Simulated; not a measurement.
# What BaCeO3 (Pm-3m) distorts into

Which phase does BaCeO3 (Pm-3m) fall into along its unstable mode, and how much energy does it gain?

Main program and level: unnamed code; DFT PBEsol+U, scalar-relativistic, plane waves, PAW.

Report form: the programs' logs are mostly left out.

The database entry behind the starting cell is an old determination (1934), so it need not match the best structure at ambient conditions.

## Step 1: The structure

It takes space group Pm-3m (No. 221, cubic). Conventional cell: a = 4.428 Å, b = 4.428 Å, c = 4.428 Å, α = 90.00°, β = 90.00°, γ = 90.00°. Nearest to Ba lie 12 O at 3.13 Å. Nearest to Ce lie 6 O at 2.21 Å. Nearest to O lie 2 Ce at 2.21 Å and 4 Ba at 3.13 Å. Farther neighbours and most contacts between anions are not listed.

## Step 2: The dispersion

The cell comes from relaxations at this level that are not shown. Stability and thermal properties need the whole zone. Linear response on a 4×4×4 q mesh gives force constants as far as a supercell of that size would, and the tensors from the zone-centre run are typed in so that the long-range dipole term is interpolated apart.

The input, input.yaml:

```yaml
crystal:
  lattice:
    - [4.4276656135, 0.0, 0.0]
    - [0.0, 4.4276656135, 0.0]
    - [0.0, 0.0, 4.4276656135]
  atoms:
    - { symbol: Ba, position: [0.0, 0.0, 0.0] }
    - { symbol: Ce, position: [0.5, 0.5, 0.5] }
    - { symbol: O, position: [0.5, 0.5, 0.0] }
    - { symbol: O, position: [0.0, 0.5, 0.5] }
    - { symbol: O, position: [0.5, 0.0, 0.5] }
kpoints:
  mp_grid: { grid: [4, 4, 4] }
hamiltonian:
  xc: pbesol
  hubbard: { sites: [{ species: Ce, l: f, u_eff: 5.0 }] }
scf:
  occupations: { method: fixed }
  convergence: { dr2_threshold: 1.0e-10 }
output:
  eigenvalues: true
phonons:
  method: dfpt
  qmesh: [4, 4, 4]
  temperatures: { t_max: 1000, t_step: 50 }
  qpath:
    path:
      - [[0.0, 0.0, 0.0], [0.0, 0.5, 0.0], [0.5, 0.5, 0.0], [0.0, 0.0, 0.0], [0.5, 0.5, 0.5], [0.0, 0.5, 0.0]]
      - [[0.5, 0.5, 0.5], [0.5, 0.5, 0.0]]
    npoints: 10
  non_analytic_term:
    high_frequency_dielectric_tensor: [[5.0217, 0.0, 0.0], [0.0, 5.0217, 0.0], [0.0, 0.0, 5.0217]]
    born_effective_charges:
      - { species: Ba, tensor: [[2.7389, 0.0, 0.0], [0.0, 2.7389, 0.0], [0.0, 0.0, 2.7389]] }
      - { species: Ce, tensor: [[5.6118, 0.0, 0.0], [0.0, 5.6118, 0.0], [0.0, 0.0, 5.6118]] }
      - { species: O, tensor: [[-1.6895, 0.0, 0.0], [0.0, -1.6895, 0.0], [0.0, 0.0, -4.9716]] }
      - { species: O, tensor: [[-4.9716, 0.0, 0.0], [0.0, -1.6895, 0.0], [0.0, 0.0, -1.6895]] }
      - { species: O, tensor: [[-1.6895, 0.0, 0.0], [0.0, -4.9716, 0.0], [0.0, 0.0, -1.6895]] }
    source: "zone-centre run at this cell"
```

Started as:

```sh
$ dft run input.yaml --threads 8 --pin off --max-ram 14336MiB --backend cpu --events-out ev --progress --plain --runs-dir out
```

It took 2.4 min on 8 threads of AMD EPYC 7R43, shared host; peak memory 2 GiB; 16 min of CPU time.

A gap read on the k-mesh alone can miss the band edges.

This step gave:

```
gap on the k-mesh                                       : 2.881 eV
volume per atom                                         : 17.36 Å³
sum-rule residual before enforcement                    : 6.92e-5 eV/Å²
lowest frequency on the path                            : -173.1 cm⁻¹
point group                                             : m-3m
highest frequency on the path or at a solved wavevector : 748.8 cm⁻¹
highest optical mode at the zone centre (no LO-TO term) : 459.0 cm⁻¹
lowest optical zone-centre mode                         : -90.85 cm⁻¹
lowest mode on the q mesh (acoustic modes at Γ apart)   : -173.1 cm⁻¹
```

Frequencies (cm⁻¹) solved at each irreducible wavevector; negative means imaginary. Frequencies by wavevector, by row:

```
q in reciprocal lattice units  star  mode 1  mode 2  mode 3  mode 4  mode 13  mode 14  mode 15
                        0 0 0     1   -90.8   -90.8   -90.8       0      459      459      459
                     0 0 0.25     6   -71.7   -71.7    25.2    25.2    458.1    458.1    653.3
                     0 0 -0.5     3   -44.1   -44.1    24.6    24.6    457.1    457.1    664.4
                  0 0.25 0.25    12  -110.6   -67.1   -49.3    43.9    442.9    457.2    679.9
                  0 0.25 -0.5    12  -123.1   -52.4   -49.4   -10.4    437.5    456.1      696
                  0 -0.5 -0.5     3  -160.2     -80     -80    40.8    426.9    454.9    718.2
               0.25 0.25 0.25     8  -114.5    -104    -104   -17.6    440.6    440.6    701.9
               0.25 0.25 -0.5    12  -133.6  -118.5  -101.7   -32.1      433    438.2    717.7
               0.25 -0.5 -0.5     6  -166.7  -130.8  -130.8   -27.4    423.3    433.6    734.7
               -0.5 -0.5 -0.5     1  -173.1  -173.1  -173.1   -31.9    419.7    419.7    748.8
```

Interpolated from a 4×4×4 q mesh, with the LO-TO term (at Γ the limit along the path; where Γ stands inside the path, tables give the limit on arrival). Phonon branches along the path, in cm⁻¹:

```
    point  branch 1  branch 2  branch 3  branch 4  branch 12  branch 13  branch 14  branch 15
        Γ       -91       -91         0         0        229        459        459        644
  halfway       -72       -72        25        25        270        458        458        653
        X       -44       -44        25        25        307        457        457        664
  halfway      -123       -52       -49       -10        303        438        456        696
        M      -160       -80       -80        41        299        427        455        718
  halfway      -111       -67       -49        44        282        443        457        680
        Γ       -91       -91         0         0        229        459        459        644
  halfway      -114      -104      -104       -18        282        441        441        702
        R      -173      -173      -173       -32        265        420        420        749
  halfway      -134      -118      -102       -32        294        433        438        718
        X       -44       -44        25        25        307        457        457        664
jump to R      -173      -173      -173       -32        265        420        420        749
  halfway      -167      -131      -131       -27        283        423        434        735
        M      -160       -80       -80        41        299        427        455        718
```

Symmetry leaves 10 wavevectors to solve. The lowest mode among them, the acoustic zeros apart, lies at q = (-0.5, -0.5, -0.5) and is imaginary, 173.1i cm⁻¹, so the energy falls along it.

## Step 3: The mode frozen in, largest atomic shift 0 Å

The mode followed lies at q = (-0.5, -0.5, -0.5) with frequency 173.1i cm⁻¹ and is 3-fold degenerate, the softest among the wavevectors solved. At small amplitude the distorted cell has space group no. 140 by a symmetry search on the positions. The undistorted cell that holds it gives the zero of energy on the same k mesh.

System of this step: BaCeO3. It takes space group Pm-3m (No. 221, cubic). The conventional cell has a = 4.428 Å, b = 4.428 Å, c = 4.428 Å, α = 90.00°, β = 90.00°, γ = 90.00°. Nearest to Ba lie 12 O at 3.13 Å. Nearest to Ce lie 6 O at 2.21 Å. O has 2 Ce at 2.21 Å and 4 Ba at 3.13 Å nearest. Farther neighbours and most contacts between anions are not listed.

The input, input.yaml:

```yaml
crystal:
  lattice:
    - [4.4276656135, 4.4276656135, 0.0]
    - [4.4276656135, 0.0, 4.4276656135]
    - [4.4276656135, 0.0, -4.4276656135]
  atoms:
    - { symbol: Ba, position: [0.0, 0.0, 0.0] }
    - { symbol: Ba, position: [0.0, 0.5, 0.5] }
    - { symbol: Ce, position: [0.5, 0.25, 0.75] }
    - { symbol: Ce, position: [0.5, 0.75, 0.25] }
    - { symbol: O, position: [0.5, 0.0, 0.0] }
    - { symbol: O, position: [0.5, 0.5, 0.5] }
    - { symbol: O, position: [0.5, 0.0, 0.5] }
    - { symbol: O, position: [0.5, 0.5, 0.0] }
    - { symbol: O, position: [0.0, 0.5, 0.0] }
    - { symbol: O, position: [0.0, 0.0, 0.5] }
kpoints:
  mp_grid: { grid: [4, 4, 4] }
hamiltonian:
  xc: pbesol
  hubbard: { sites: [{ species: Ce, l: f, u_eff: 5.0 }] }
scf:
  occupations: { method: gaussian, width: 0.02 }
output:
  forces: true
  stress: true
  eigenvalues: true
```

Elapsed: 3.2 s, on 8 threads; peak memory 0.81 GiB; 18 s of CPU time.

Numbers from this step:

* pressure: 0.01686 GPa
* gap on the k-mesh: 2.874 eV
* energy from the undistorted cell: 0 meV/atom

At this level the gap is 2.87 eV on the k-mesh of the self-consistent run, which can miss the band edges.

## Step 4: The mode frozen in, largest atomic shift 0.6 Å

The atoms are moved along the unstable eigenvector, the largest shift by 0.6 Å, with the cell fixed.

input.yaml, the sections that differ from step 3:

```yaml
crystal:
  lattice:
    - [4.4276656135, 4.4276656135, 0.0]
    - [4.4276656135, 0.0, 4.4276656135]
    - [4.4276656135, 0.0, -4.4276656135]
  atoms:
    - { symbol: Ba, position: [0.0, 0.0, 0.0] }
    - { symbol: Ba, position: [0.0, 0.5, 0.5] }
    - { symbol: Ce, position: [0.5, 0.25, 0.75] }
    - { symbol: Ce, position: [0.5, 0.75, 0.25] }
    - { symbol: O, position: [0.5, -0.0677557942, -0.0677557942] }
    - { symbol: O, position: [0.5, 0.5677557942, 0.5677557942] }
    - { symbol: O, position: [0.5, 0.0677557942, 0.4322442058] }
    - { symbol: O, position: [0.5, 0.4322442058, 0.0677557942] }
    - { symbol: O, position: [0.0, 0.5, 0.0] }
    - { symbol: O, position: [0.0, 0.0, 0.5] }
# kpoints, hamiltonian, scf, output: as in step 3
```

Wall time 4.5 s (8 threads); peak memory 0.95 GiB.

Numbers from this step:

```yaml
pressure: -3.513 GPa
gap_on_the_k_mesh: 2.616 eV
energy_from_the_undistorted_cell: -44.29 meV/atom
```

The energy, extrapolated to zero smearing, is -44.29 meV/atom against the undistorted cell.

The run ends at a pressure of -3.51 GPa, with forces up to 0.24 eV/Å.

## Step 5: Energy along the mode, all amplitudes (two of the runs are shown above)

An imaginary frequency means negative curvature, so the energy should fall and then rise again as anharmonic terms take over.

This step gave:

| Item | Value |
| --- | --- |
| depth at the lowest point sampled | 44.29 meV/atom |
| largest atomic shift at that point | 0.6 Å |

Energy from the parent against largest atomic shift:

```
largest atomic shift (Å)  energy from the parent (meV/atom)
                   0.000                                  0
                   0.040                             -0.564
                   0.080                              -2.23
                   0.140                              -6.65
                   0.220                              -15.4
                   0.320                              -28.8
                   0.450                              -43.7
                   0.600                              -44.3
```

Displacement at unit largest shift by atom:

```
atom  x (Å)  y (Å)  z (Å)  size
 Ba1   0.00   0.00   0.00  0.00
 Ba2   0.00   0.00   0.00  0.00
 Ce3   0.00   0.00   0.00  0.00
 Ce4   0.00   0.00   0.00  0.00
  O5  -1.00   0.00   0.00  1.00
  O6   1.00   0.00   0.00  1.00
  O7   0.00   0.00   1.00  1.00
  O8   0.00   0.00  -1.00  1.00
  O9   0.00   0.00   0.00  0.00
 O10   0.00   0.00   0.00  0.00
```

The lowest of the steps tried is the last one, at 0.6 Å, 44.3 meV/atom below the parent; the bottom of the well need not coincide with a step.

## Step 6: Relaxation from the frozen mode

Starting from the lowest point found, all atoms and the cell are let go, so that strain and other modes of the same symmetry can join in.

input.yaml: that of step 4 with these lines changed.

```diff
@@ -22,3 +22,3 @@
 scf:
-  occupations: { method: gaussian, width: 0.02 }
+  occupations: { method: fixed }
 output:
@@ -27 +27,6 @@
   eigenvalues: true
+relax:
+  adjacent_minimum: "off"
+  f_tol: 0.002
+  max_steps: 120
+  cell: { stress_tol: 0.03 }
```

The job ended after 15 s (8 threads; peak memory 0.99 GiB).

Relaxation path:

```
step  energy less that of the first step (eV)  largest force component (eV/Å)  pressure (GPa)  volume (Å³)
   1                                   0.0000                          0.2353           -3.51       173.60
   2                                  -0.0321                          0.0925            5.30       162.54
   3                                  -0.1073                          0.0025           -0.06       169.00
   4                                  -0.1111                          0.0072            0.07       168.66
   5                                  -0.1114                          0.0243           -0.03       168.77
   6                                  -0.1121                          0.0008            0.00       168.67
  7*                                  -0.1011                          0.0011           -0.11       168.67
   8                                  -0.1018                          0.0001           -0.01       168.49
  9*                                  -0.1011                          0.0001           -0.01       168.49
```

Relaxation steps marked * repeat the geometry before them on a plane-wave basis chosen anew for their cell, so energy and pressure can jump there.

The run keeps the 16 symmetry operations that it works with, so distortions that break them were not tested.

```
conventional cell, symmetrised  before  after  change
                         a (Å)   6.262  6.148  -1.8 %
                         b (Å)   6.262  6.148  -1.8 %
                         c (Å)   8.855  8.914  +0.7 %
              volume (Å³/atom)   17.36  16.85  -2.9 %
```

The atoms that moved most (Å, as changes of fractional coordinates times the final cell):

```
atom      dx     dy      dz  length
  O5   0.028  0.000   0.000   0.028
  O7   0.000  0.000  -0.028   0.028
  O8   0.000  0.000   0.028   0.028
  O6  -0.028  0.000   0.000   0.028
```

Numbers from this step:

* pressure: -0.009596 GPa
* gap on the k-mesh: 2.784 eV
* volume per atom: 16.85 Å³

The distorted start has space group I4/mcm; the relaxation ends in I4/mcm.

## Step 7: The new phase in its own primitive cell

The relaxed structure is symmetrised, reduced to its primitive cell and relaxed tightly, as its phonons need.

The input, input.yaml:

```yaml
crystal:
  lattice:
    - [-3.0742249382, 3.0742249382, 4.4570059947]
    - [3.0742249382, -3.0742249382, 4.4570059947]
    - [3.0742249382, 3.0742249382, -4.4570059947]
  atoms:
    - { symbol: Ba, position: [0.75, 0.25, 0.5] }
    - { symbol: Ba, position: [0.25, 0.75, 0.5] }
    - { symbol: Ce, position: [0.0, 0.0, 0.0] }
    - { symbol: Ce, position: [0.5, 0.5, 0.0] }
    - { symbol: O, position: [0.8145876661, 0.3145876661, 0.1291753322] }
    - { symbol: O, position: [0.1854123339, 0.6854123339, 0.8708246678] }
    - { symbol: O, position: [0.3145876661, 0.1854123339, 0.5] }
    - { symbol: O, position: [0.6854123339, 0.8145876661, 0.5] }
    - { symbol: O, position: [0.75, 0.75, 0.0] }
    - { symbol: O, position: [0.25, 0.25, 0.0] }
kpoints:
  mp_grid: { grid: [6, 6, 6] }
hamiltonian:
  xc: pbesol
  hubbard: { sites: [{ species: Ce, l: f, u_eff: 5.0 }] }
scf:
  occupations: { method: fixed }
output:
  forces: true
  stress: true
  eigenvalues: true
relax:
  adjacent_minimum: "off"
  f_tol: 0.001
  max_steps: 60
  cell: { stress_tol: 0.01 }
```

It took 13 s on 8 threads; peak memory 1.1 GiB.

Little changed from the start: no atom moved by 0.005 Å and no cell edge by 0.1 %.

Numbers from this step:

* pressure: -3.16e-4 GPa
* direct gap on mesh: 2.784 eV

The largest force component left is 0.039 meV/Å and the pressure is 0.000 GPa, within the tolerances set. The cell now holds 16.85 Å³/atom.

(Part 1 of 2 ends here.)

[Logs are printed without paths, hosts, clocks, repeated set-up lines and the standing remarks that a program may print on its own settings, such as how far it seeks lower states.]

[Hosts, paths, dates, database ids (printed as entryN), source tags and the programs' standing remarks are cut or masked in the printed files.]
